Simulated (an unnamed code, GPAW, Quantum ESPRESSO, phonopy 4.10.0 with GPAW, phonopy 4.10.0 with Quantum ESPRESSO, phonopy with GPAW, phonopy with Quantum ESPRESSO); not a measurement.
# PbS (Galena): converging finite-displacement phonons

Which setting is enough for the force constants of PbS (Galena)?

Main program and level: Quantum ESPRESSO 7.5; DFT LDA, plane waves, GBRV ultrasoft pseudopotentials (first level).

The database entry behind the starting cell differs from later determinations by our own check (about 0.1 % short), so it need not match the best structure at ambient conditions.

### Step 1. Set-up

Symmetry: Fm-3m, No. 225, cubic system. The conventional cell has a = 5.931 Å, b = 5.931 Å, c = 5.931 Å, α = 90.00°, β = 90.00°, γ = 90.00°. Nearest to Pb lie 6 S at 2.97 Å. S has 6 Pb at 2.97 Å nearest. Farther neighbours and most contacts between anions are not listed.

As a file:

```cif
data_structure
_symmetry_space_group_name_H-M 'Fm-3m'
_symmetry_Int_Tables_number 225
_cell_length_a 5.9315
_cell_length_b 5.9315
_cell_length_c 5.9315
_cell_angle_alpha 90.000
_cell_angle_beta 90.000
_cell_angle_gamma 90.000
_cell_volume 208.69
loop_
_atom_site_label
_atom_site_type_symbol
_atom_site_symmetry_multiplicity
_atom_site_Wyckoff_symbol
_atom_site_fract_x
_atom_site_fract_y
_atom_site_fract_z
_atom_site_occupancy
Pb1 Pb 4 a 0.00000 0.00000 0.00000 1
S1 S 4 b 0.00000 0.50000 0.00000 1
```

### Step 2. A first look

A cheap run with smearing and empty bands tells whether the crystal has a gap, which sets the smearing width and the k meshes later on.

This step: DFT LDA, scalar-relativistic, plane waves, PAW; PAW set soft_1 (unnamed code).

input.yaml

```yaml
crystal:
  lattice:
    - [-2.96575, 0.0, 2.96575]
    - [0.0, 2.96575, 2.96575]
    - [-2.96575, 2.96575, 0.0]
  atoms:
    - { symbol: Pb, position: [0.0, 0.0, 0.0] }
    - { symbol: S, position: [0.5, 0.5, 0.5] }
kpoints:
  mp_grid: { grid: [6, 6, 6] }
hamiltonian:
  xc: lda
  pseudopotentials: { kind: paw, paw: { folder: soft_1 }, xc_functional: pbe }
scf:
  occupations: { method: gaussian, width: 0.1 }
output:
  forces: true
  stress: true
  eigenvalues: true
```

Run with:

```console
dft run input.yaml --threads 4 --pin off --max-ram 9216MiB --backend cpu --events-out ev --progress --plain --runs-dir out
```

Numbers of over 12 decimals in the logs are rounded to 6 here.

Log:

```text
Engine: dft, aarch64-unknown-linux-gnu
Pseudopotentials: kind: paw
Pseudopotential: Pb, paw, valence charge 14, recommended cutoff 420 eV (normal), soft_1/Pb.paw
Pseudopotential: S, paw, valence charge 6, recommended cutoff 420 eV (normal), soft_1/S.paw
Functional definition: SPW92
  exchange = slater_x
  correlation = pw_c
Crystal: 2 atoms, lattice volume = 52.172 Å³
Basis set: ecut = 420 eV, 965 PW (Γ)
Bands: 14, of which v1, the nominal top of the filled ones, is band 10 counted from 1 (9 counted from 0)
Symmetry: 48 space group operations
Space group: Fm-3m (ITA 225), of the structure as read, at distance tolerance 3.7e-5 Å
k-points: 16 of 216
Non-local potential: Pb, projectors of the file, l = 0: 2, l = 1: 2, l = 2: 2, l = 3: 1
Non-local potential: S, projectors of the file, l = 0: 2, l = 1: 2, l = 2: 1
PAW form: soft (Blöchl's): semilocal exchange-correlation on the pseudo side does not see the compensation charge
[...]
E_ewald      = -1513.356403
  E_core_change = 0.075574  (= ΣΔE_core)
  E_smearing   = -0.000499  (= −TS)
  E_closure    = -0.000000  (closes the sum)
  Σ components = -12474.726985   (vs F -12474.726985, Δ=0.00e0)
--- Forces (eV/Å), atoms counted from 1 ---
  atom   1  Pb     0.00000000     0.00000000     0.00000000
  atom   2  S     -0.00000000    -0.00000000     0.00000000
  max |Σ_I F_I| component: 2.51e-30 eV/Å
--- Stress (GPa, compression-positive) ---
       -2.633136       0.000000      -0.000000
        0.000000      -2.633136      -0.000000
        0.000000      -0.000000      -2.633136
  P = ⅓ Tr σ = -2.6331 GPa (-26.331 kbar)
--- Band table (eV; the first three rows and the last of 16) ---
  k-point 0: bands = [... 6 lower, 2.1076, 6.0962, 6.0962, 6.0962, 13.3199, 13.3199, 13.3199, 14.8823]
  k-point 1: bands = [... 6 lower, 1.3699, 6.1718, 6.1718, 6.6210, 11.5280, 12.1413, 12.1413, 14.7867]
  k-point 2: bands = [... 6 lower, 0.0212, 6.3688, 6.3688, 7.4733, 9.5959, 10.6841, 10.6841, 15.4653]
  k-point 15: bands = [... 6 lower, 0.3236, 3.3767, 4.2534, 6.4386, 11.2930, 12.3997, 13.2454, 14.9965]
[key lines of the parts left out:]
SCF converged after 6 iterations
Free energy (F): -12474.726985 eV
Fermi energy:    8.342209 eV
```

The job ended after 0.97 s (4 threads of Arm Neoverse V1, shared host; peak memory 0.28 GiB; 1.6 s of CPU time).

Worked out from the results:

* pressure: -2.633 GPa
* volume per atom: 26.09 Å³
* gap on the k-mesh: 0.2394 eV

A gap of 0.24 eV on this mesh is too small to trust, so smearing is kept; the start stands at -2.6 GPa.

### Step 3. Relaxing the cell, Quantum ESPRESSO LDA

A level has its own equilibrium cell, which is sought here; levels that aren't relaxed below take the first one's cell. Plane waves with GBRV ultrasoft potentials: the basis doesn't move with the atoms and converges with the cutoff.

This step: DFT LDA, plane waves, GBRV ultrasoft pseudopotentials (Quantum ESPRESSO 7.5).

relax.py

```python
import os
import numpy as np
from ase.io import read, write
from ase.calculators.espresso import Espresso, EspressoProfile
from ase.constraints import FixSymmetry
from ase.optimize import BFGS
from ase.filters import FrechetCellFilter

def calculator(label):
    return Espresso(profile=EspressoProfile(command='mpirun -n 4 pw.x -nk 4', pseudo_dir=os.path.abspath('pseudo')), directory=label,
                    pseudopotentials={'Pb': 'Pb.upf', 'S': 'S.upf'}, kpts=(10, 10, 10),
                    input_data=dict(ecutwfc=54.0, ecutrho=324.0, occupations='smearing', smearing='fd', degauss=0.00735, conv_thr=1e-10,
                                    mixing_beta=0.7, electron_maxstep=200, tprnfor=True, tstress=True))

atoms = read('POSCAR')
atoms.set_constraint(FixSymmetry(atoms, symprec=1e-3))
atoms.calc = calculator('relax')
opt = BFGS(FrechetCellFilter(atoms), trajectory='relax.traj')
if not opt.run(fmax=0.002, steps=80):
    raise RuntimeError('relaxation not converged')
print('cell', atoms.cell.cellpar().round(4), 'volume per atom', round(atoms.get_volume() / len(atoms), 4))
```

POSCAR

```
Pb S 
 1.0000000000000000
    -2.9657499999999999    0.0000000000000000    2.9657499999999999
     0.0000000000000000    2.9657499999999999    2.9657499999999999
    -2.9657499999999999    2.9657499999999999    0.0000000000000000
 Pb  S  
   1   1
Direct
 -0.0000000000000000  0.0000000000000000 -0.0000000000000000
  0.5000000000000000  0.5000000000000000  0.5000000000000000
```

Run with:

```console
python relax.py
```

Log:

```text
[clock times left out]
Step          Energy          fmax
BFGS:    0    -2560.557995        0.444528
BFGS:    1    -2560.565620        0.357256
BFGS:    2    -2560.578634        0.020717
BFGS:    3    -2560.578735        0.001052
cell [ 4.1299  4.1299  4.1299 60.     60.     60.    ] volume per atom 24.9035
```

Step by step:

| step | energy less that of the first step (eV) | volume (Å³) |
| --- | --- | --- |
| 1 | 0.0000 | 52.17 |
| 2 | -0.0076 | 51.68 |
| 3 | -0.0206 | 49.70 |
| 4 | -0.0207 | 49.81 |

| conventional cell, symmetrised | before | after | change |
| --- | --- | --- | --- |
| a (Å) | 5.931 | 5.840 | -1.5 % |
| b (Å) | 5.931 | 5.840 | -1.5 % |
| c (Å) | 5.931 | 5.840 | -1.5 % |
| volume (Å³/atom) | 26.09 | 24.90 | -4.5 % |

Final coordinates:

```
Pb S
1.0
    -2.92025    0.00000    2.92025
     0.00000    2.92025    2.92025
    -2.92025    2.92025    0.00000
Pb S
1 1
Direct
  0.00000 0.00000 0.00000
  0.50000 0.50000 0.50000
```

Numbers from this step:

```
volume per atom : 24.90 Å³
```

The cutoff is raised for this step, since the stress converges more slowly than the forces and a low one would shrink the cell.

### Step 4. Displaced cells, Quantum ESPRESSO LDA (own cell)

At the zone centre all cells move alike, so single atoms of the unit cell are moved, by 0.02 Å along the few directions that symmetry leaves unlike. A plane-wave run of another program serves as the yardstick of the series.

forces.py

```python
import os
import numpy as np
from ase.io import read, write
from ase.calculators.espresso import Espresso, EspressoProfile
from glob import glob

def calculator(label):
    return Espresso(profile=EspressoProfile(command='mpirun -n 4 pw.x -nk 4', pseudo_dir=os.path.abspath('pseudo')), directory=label,
                    pseudopotentials={'Pb': 'Pb.upf', 'S': 'S.upf'}, kpts=(10, 10, 10),
                    input_data=dict(ecutwfc=40.0, ecutrho=240.0, occupations='smearing', smearing='fd', degauss=0.00735, conv_thr=1e-10,
                                    mixing_beta=0.7, electron_maxstep=200, tprnfor=True, tstress=False))

forces = []
for name in sorted(glob('POSCAR-*')):
    atoms = read(name, format='vasp')
    atoms.calc = calculator(name.replace('POSCAR', 'disp'))
    forces.append(atoms.get_forces())
    print(name, 'energy', round(atoms.get_potential_energy(), 6), 'eV  largest force', round(float(abs(forces[-1]).max()), 5), 'eV/A', flush=True)
np.save('forces.npy', np.array(forces))
```

POSCAR

```
Pb S 
 1.0000000000000000
    -2.9202496000000013    0.0000000000000000    2.9202496000000013
     0.0000000000000000    2.9202496000000004    2.9202496000000004
    -2.9202496000000013    2.9202496000000009    0.0000000000000000
 Pb  S  
   1   1
Direct
 -0.0000000000000000  0.0000000000000000 -0.0000000000000000
  0.5000000000000000  0.5000000000000001  0.5000000000000000
```

displace.py

```python
import phonopy
from phonopy.interface.calculator import read_crystal_structure, write_supercells_with_displacements

cell, info = read_crystal_structure('POSCAR', interface_mode='vasp')
ph = phonopy.Phonopy(cell, supercell_matrix=[1, 1, 1], primitive_matrix='P')
ph.generate_displacements(distance=0.02)
write_supercells_with_displacements('vasp', ph.supercell, ph.supercells_with_displacements)
ph.save('phonopy_disp.yaml')
print(len(ph.supercells_with_displacements), 'displaced supercells of', len(ph.supercell), 'atoms')
```

Run with:

```console
python displace.py
python forces.py
```

Log:

```text
POSCAR-001 energy -2560.572788 eV  largest force 0.00868 eV/A
POSCAR-002 energy -2560.57268 eV  largest force 0.00917 eV/A
```

The largest force components lie between 0.0087 and 0.0092 eV/Å. The forces are taken at 40 Ry, well under the cutoff of the relaxation, so they carry a larger basis error.

### Step 5. From forces to phonons, Quantum ESPRESSO LDA (own cell)

Forces over shifts give the constants, symmetry fills in the rest, and the drift of the forces is removed so that the acoustic modes vanish at Γ.

phonons.py

```python
import numpy as np
import phonopy

ph = phonopy.load('phonopy_disp.yaml', produce_fc=False, is_nac=False)
f = np.load('forces.npy')
ph.forces = f - f.mean(axis=1, keepdims=True)
ph.produce_force_constants()
ph.symmetrize_force_constants()
ph.run_qpoints([[0, 0, 0]])
print('THz', np.round(ph.qpoints.frequencies[0], 3))
ph.set_irreps([0, 0, 0], degeneracy_tolerance=0.05)
ph.show_irreps()
```

Run with:

```console
python phonons.py
```

Log:

```text
THz [-0.     0.     0.     2.357  2.357  2.357]

-------------------------------
  Irreducible representations
-------------------------------
q-point: [0. 0. 0.]
Point group: m-3m
Point group at q-point: m-3m

Original rotation matrices:

     1         2         3         4         5         6
 --------  --------  --------  --------  --------  --------
  1  0  0  -1  0  0   1  1  1  -1 -1 -1   0  1  0   0 -1  0
  0  1  0   0 -1  0   0  0 -1   0  0  1   1  0  0  -1  0  0
  0  0  1   0  0 -1  -1  0  0   1  0  0  -1 -1 -1   1  1  1

     7         8         9        10        11        12
 --------  --------  --------  --------  --------  --------
  0  0 -1   0  0  1   0  0  1   0  0 -1  -1  0  0   1  0  0
  1  1  1  -1 -1 -1  -1 -1 -1   1  1  1   0 -1  0   0  1  0
  0 -1  0   0  1  0   1  0  0  -1  0  0   1  1  1  -1 -1 -1

    13        14        15        16        17        18
 --------  --------  --------  --------  --------  --------
 -1 -1 -1   1  1  1   0 -1  0   0  1  0   0  0  1   0  0 -1
  0  0  1   0  0 -1  -1  0  0   1  0  0   0  1  0   0 -1  0
  0  1  0   0 -1  0   0  0 -1   0  0  1  -1 -1 -1   1  1  1

    19        20        21        22        23        24
 --------  --------  --------  --------  --------  --------
 -1  0  0   1  0  0  -1 -1 -1   1  1  1   0 -1  0   0  1  0
  0  0 -1   0  0  1   1  0  0  -1  0  0   1  1  1  -1 -1 -1
  0 -1  0   0  1  0   0  0  1   0  0 -1  -1  0  0   1  0  0

    25        26        27        28        29        30
 --------  --------  --------  --------  --------  --------
  1  0  0  -1  0  0   1  1  1  -1 -1 -1   0  1  0   0 -1  0
 -1 -1 -1   1  1  1   0 -1  0   0  1  0   0  0  1   0  0 -1
  0  1  0   0 -1  0   0  0 -1   0  0  1   1  0  0  -1  0  0

    31        32        33        34        35        36
 --------  --------  --------  --------  --------  --------
  0  0 -1   0  0  1  -1 -1 -1   1  1  1   0 -1  0   0  1  0
[...]
37        38        39        40        41        42
 --------  --------  --------  --------  --------  --------
[...]
43        44        45        46        47        48
 --------  --------  --------  --------  --------  --------
[...]
Transformation matrix:

-0.500  0.000 -0.500
 0.000  0.500  0.500
 0.500  0.500  0.000

Rotation matrices after transformation matrix:

     E         i        C4        S4       C4^2       sgh
 --------  --------  --------  --------  --------  --------
[...]
C4        S4       C4^2       sgh       C2        sgd
 --------  --------  --------  --------  --------  --------
[...]
C4^2       sgh       C2        sgd       C3        S6
 --------  --------  --------  --------  --------  --------
[...]
C2        sgd       C3        S6        C4        S4
 --------  --------  --------  --------  --------  --------
[...]
C3        S6        C2        sgd       C3        S6
 --------  --------  --------  --------  --------  --------
[...]
C4        S4        C3        S6        C4        S4
 --------  --------  --------  --------  --------  --------
[...]
0  1  0   0 -1  0   0  0  1   0  0 -1   0  0  1   0  0 -1
  1  0  0  -1  0  0   1  0  0  -1  0  0   0 -1  0   0  1  0

    C3        S6        C2        sgd       C3        S6
 --------  --------  --------  --------  --------  --------
  0 -1  0   0  1  0  -1  0  0   1  0  0   0 -1  0   0  1  0
  0  0  1   0  0 -1   0  0  1   0  0 -1   0  0 -1   0  0  1
 -1  0  0   1  0  0   0  1  0   0 -1  0   1  0  0  -1  0  0

    C2        sgd       C3        S6        C4        S4
 --------  --------  --------  --------  --------  --------
 -1  0  0   1  0  0   0  1  0   0 -1  0   1  0  0  -1  0  0
  0  0 -1   0  0  1   0  0 -1   0  0  1   0  0 -1   0  0  1
  0 -1  0   0  1  0  -1  0  0   1  0  0   0  1  0   0 -1  0

Character table:

  1 (  -0.000): T1u
    ( 3,   0.0) ( 3, 180.0) ( 1,   0.0) ( 1, 180.0) ( 1, 180.0) ( 1,   0.0)
    ( 1,   0.0) ( 1, 180.0) ( 1, 180.0) ( 1,   0.0) ( 1, 180.0) ( 1,   0.0)
    ( 1, 180.0) ( 1,   0.0) ( 1, 180.0) ( 1,   0.0) ( 0,   0.0) ( 0,   0.0)
    ( 1, 180.0) ( 1,   0.0) ( 0,   0.0) ( 0,   0.0) ( 1,   0.0) ( 1, 180.0)
    ( 0,   0.0) ( 0,   0.0) ( 1, 180.0) ( 1,   0.0) ( 0,   0.0) ( 0,   0.0)
    ( 1,   0.0) ( 1, 180.0) ( 0,   0.0) ( 0,   0.0) ( 1,   0.0) ( 1, 180.0)
    ( 0,   0.0) ( 0,   0.0) ( 1, 180.0) ( 1,   0.0) ( 0,   0.0) ( 0,   0.0)
    ( 1, 180.0) ( 1,   0.0) ( 0,   0.0) ( 0,   0.0) ( 1,   0.0) ( 1, 180.0)

  4 (   2.357): T1u
    ( 3,   0.0) ( 3, 180.0) ( 1,   0.0) ( 1, 180.0) ( 1, 180.0) ( 1,   0.0)
    ( 1,   0.0) ( 1, 180.0) ( 1, 180.0) ( 1,   0.0) ( 1, 180.0) ( 1,   0.0)
    ( 1, 180.0) ( 1,   0.0) ( 1, 180.0) ( 1,   0.0) ( 0,   0.0) ( 0,   0.0)
    ( 1, 180.0) ( 1,   0.0) ( 0,   0.0) ( 0,   0.0) ( 1,   0.0) ( 1, 180.0)
    ( 0,   0.0) ( 0,   0.0) ( 1, 180.0) ( 1,   0.0) ( 0,   0.0) ( 0,   0.0)
    ( 1,   0.0) ( 1, 180.0) ( 0,   0.0) ( 0,   0.0) ( 1,   0.0) ( 1, 180.0)
    ( 0,   0.0) ( 0,   0.0) ( 1, 180.0) ( 1,   0.0) ( 0,   0.0) ( 0,   0.0)
    ( 1, 180.0) ( 1,   0.0) ( 0,   0.0) ( 0,   0.0) ( 1,   0.0) ( 1, 180.0)
```

Worked out from the results:

| Property | Result |
| --- | --- |
| highest optical zone-centre mode (no LO-TO term) | 78.61 cm⁻¹ |
| lowest optical zone-centre mode | 78.61 cm⁻¹ |

No LO-TO term; unit eigenvectors of the mass-weighted matrix. The modes at Γ (shares of kinetic energy by element, %):

| mode | frequency (cm⁻¹) | symmetry | Pb % | S % |
| --- | --- | --- | --- | --- |
| 1 | 0.0 | T1u | 87 | 13 |
| 2 | 0.0 | T1u | 87 | 13 |
| 3 | 0.0 | T1u | 87 | 13 |
| 4 | 78.6 | T1u | 13 | 87 |
| 5 | 78.6 | T1u | 13 | 87 |
| 6 | 78.6 | T1u | 13 | 87 |

Displacements in mode 6 (78.6 cm⁻¹), the largest set to 1:
```
Pb1  0.00  0.00 -0.15
S2   0.00  0.00  1.00
```

The lowest optical mode at Γ lies at 79 cm⁻¹.

### Step 6. Displaced cells, shift 0.02 Å

A small shift can drown in the noise of the forces and a large one picks up anharmonic terms, so the shift is scanned. Plane waves don't move with the atoms and converge with the cutoff; the PAW setups add fixed atomic parts.

This step: DFT LDA, scalar-relativistic, plane waves, GPAW PAW setups (GPAW 26.7.0).

forces.py

```python
import os
import numpy as np
from ase.io import read, write
from gpaw import GPAW, PW, FermiDirac
from glob import glob
from ase.parallel import parprint, world

def calculator(label):
    return GPAW(mode=PW(500), xc='LDA', kpts={'size': (10, 10, 10), 'gamma': True}, occupations=FermiDirac(0.1),
                convergence={'forces': 1e-4, 'density': 1e-7}, maxiter=200, txt=label + '.txt')

forces = []
for name in sorted(glob('POSCAR-*')):
    atoms = read(name, format='vasp')
    atoms.calc = calculator(name.replace('POSCAR', 'disp'))
    forces.append(atoms.get_forces())
    parprint(name, 'energy', round(atoms.get_potential_energy(), 6), 'eV  largest force', round(float(abs(forces[-1]).max()), 5), 'eV/A', flush=True)
if world.rank == 0:
    np.save('forces.npy', np.array(forces))
```

POSCAR is that of step 4.

displace.py is that of step 4.

Run with:

```console
python displace.py
mpirun -n 4 gpaw python forces.py
```

Log:

```text
POSCAR-001 energy -10.248975 eV  largest force 0.00798 eV/A
POSCAR-002 energy -10.248975 eV  largest force 0.00798 eV/A
```

The largest force component is 0.0080 eV/Å.

### Step 7. From forces to phonons, shift 0.02 Å

phonons.py is that of step 5.

Run with:

```console
python phonons.py
```

Log:

```text
THz [0.    0.    0.    2.228 2.228 2.228]

-------------------------------
  Irreducible representations
-------------------------------
q-point: [0. 0. 0.]
Point group: m-3m
Point group at q-point: m-3m

Original rotation matrices:

     1         2         3         4         5         6
 --------  --------  --------  --------  --------  --------
  1  0  0  -1  0  0   1  1  1  -1 -1 -1   0  1  0   0 -1  0
  0  1  0   0 -1  0   0  0 -1   0  0  1   1  0  0  -1  0  0
  0  0  1   0  0 -1  -1  0  0   1  0  0  -1 -1 -1   1  1  1

     7         8         9        10        11        12
 --------  --------  --------  --------  --------  --------
[...]
13        14        15        16        17        18
 --------  --------  --------  --------  --------  --------
[...]
37        38        39        40        41        42
[...]
43        44        45        46        47        48
[...]
Transformation matrix:

-0.500  0.000 -0.500
 0.000  0.500  0.500
 0.500  0.500  0.000

Rotation matrices after transformation matrix:

[...]
C4        S4       C4^2       sgh       C2        sgd
[...]
C4^2       sgh       C2        sgd       C3        S6
[...]
C2        sgd       C3        S6        C4        S4
[...]
C3        S6        C2        sgd       C3        S6
[...]
C4        S4        C3        S6        C4        S4
[...]
C3        S6        C2        sgd       C3        S6
 --------  --------  --------  --------  --------  --------
[...]
C2        sgd       C3        S6        C4        S4
 --------  --------  --------  --------  --------  --------
[...]
0  0 -1   0  0  1   0  0 -1   0  0  1   0  0 -1   0  0  1
  0 -1  0   0  1  0  -1  0  0   1  0  0   0  1  0   0 -1  0

Character table:

  1 (  -0.000): T1u
    ( 3,   0.0) ( 3, 180.0) ( 1,   0.0) ( 1, 180.0) ( 1, 180.0) ( 1,   0.0)
    ( 1,   0.0) ( 1, 180.0) ( 1, 180.0) ( 1,   0.0) ( 1, 180.0) ( 1,   0.0)
    ( 1, 180.0) ( 1,   0.0) ( 1, 180.0) ( 1,   0.0) ( 0,   0.0) ( 0,   0.0)
[...]
4 (   2.228): T1u
[...]
( 0,   0.0) ( 0,   0.0) ( 1, 180.0) ( 1,   0.0) ( 0,   0.0) ( 0,   0.0)
    ( 1, 180.0) ( 1,   0.0) ( 0,   0.0) ( 0,   0.0) ( 1,   0.0) ( 1, 180.0)
```

The highest optical mode goes from 79 cm⁻¹ in the first run to 74 cm⁻¹ in the same cell.

### Step 8. The two compared: Quantum ESPRESSO LDA GBRV ultrasoft 40 (own cell) and GPAW LDA 500, shift 0.02 A

Both runs label their modes, so like is set beside like.

Worked out from the results:

```yaml
root_mean_square_difference: 4.3 cm⁻¹
largest_difference: 4.3 cm⁻¹
```

Optical modes, paired by symmetry label. Frequencies side by side, by row:

| q (reciprocal lattice) | mode | Quantum ESPRESSO LDA GBRV ultrasoft 40 (own cell) (cm⁻¹) | GPAW LDA 500, shift 0.02 A (cm⁻¹) |
| --- | --- | --- | --- |
| 0 0 0 | 4 | 78.61 | 74.31 |
| 0 0 0 | 5 | 78.61 | 74.31 |
| 0 0 0 | 6 | 78.61 | 74.31 |

The largest difference on the solved modes is 4.3 cm⁻¹, 5.5 % of the first level's highest frequency, on a mode that goes from 79 to 74 cm⁻¹.

### Step 9. Displaced cells, shift 0.001 Å

forces.py is that of step 6.

POSCAR is that of step 6.

Edit displace.py of step 6 so:

```diff
@@ -5,3 +5,3 @@
 ph = phonopy.Phonopy(cell, supercell_matrix=[1, 1, 1], primitive_matrix='P')
-ph.generate_displacements(distance=0.02)
+ph.generate_displacements(distance=0.001)
 write_supercells_with_displacements('vasp', ph.supercell, ph.supercells_with_displacements)
```

Run with:

```console
python displace.py
mpirun -n 4 gpaw python forces.py
```

Log:

```text
POSCAR-001 energy -10.249077 eV  largest force 0.00039 eV/A
POSCAR-002 energy -10.249077 eV  largest force 0.00039 eV/A
```

The largest force component is 3.9e-4 eV/Å; forces this small want a tight SCF.

(Part 1 of 3 ends here.)

[Host names and launcher messages were left out of these logs when they were recorded.]

[Logs are printed without paths, hosts, clocks, repeated set-up lines and the standing remarks that a program may print on its own settings, such as how far it seeks lower states.]

[Hosts, paths, dates, database ids (printed as entryN), source tags and the programs' standing remarks are cut or masked in the printed files.]
